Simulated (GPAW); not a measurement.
Entries from a set of simulations; values are calculated unless marked as measured. Some values are withheld and marked by numbers in brackets.

```json
{"subject": "Bands by layer and vacuum level of bilayer BN", "lattice_ang": [[2.4982, 0.0, 0.0], [-1.2491, 2.1635, 0.0], [0.0, 0.0, 18.3178]], "atoms": [["N", 0.3334, 0.6666, 0.5938], ["B", 0.6667, 0.3333, 0.5937], ["N", 0.6666, 0.3334, 0.4062], ["B", 0.3333, 0.6667, 0.4063]], "method": "DFT, PBEsol, PAW datasets of GPAW, plane waves, scalar-relativistic", "program": "GPAW 26.7.0", "settings_of_one_run": "cutoff 500 eV, 12×12×1 k-mesh, Fermi-Dirac occupations, smearing width 0.02 eV, gpaw pw, DOS method Gaussian, spectral half width 0.05 eV, supercell matrix ([1, 0, 0], [0, 1, 0], [0, 0, 1]), primitive lattice ([2.49824, 0.0, 0.0], [-1.24912, 2.163539, 0.0], [0.0, 0.0, 18.31785]) Å, weights of the smooth orbitals' Fourier coefficients, renormalised", "cost": "3 runs, 65 s in all on 4 MPI ranks of AMD EPYC 9R45, shared host (the runs of this entry)", "notes": "The affinity uses the Kohn–Sham gap, which is too small, so the true affinity is lower and the true ionisation potential usually higher.", "results": {"ionisation_potential": "5.90 eV", "electron_affinity_kohn_sham": "[1]"}}
```

Q: Give the missing entries.

[1] electron affinity (Kohn–Sham) (BN): 1.49 eV. The valence top of bilayer BN lies 5.90 eV below the vacuum and the lowest empty level 1.49 eV.

[Logs are printed without paths, hosts, clocks, repeated set-up lines and the standing remarks that a program may print on its own settings, such as how far it seeks lower states.]

[Hosts, paths, dates, database ids (printed as entryN), source tags and the programs' standing remarks are cut or masked in the printed files.]

[Maps of the electrostatic potential energy from the unnamed code leave out the sawtooth potential of an applied field or a dipole correction, so their vacuum need not be flat; work functions include it.]
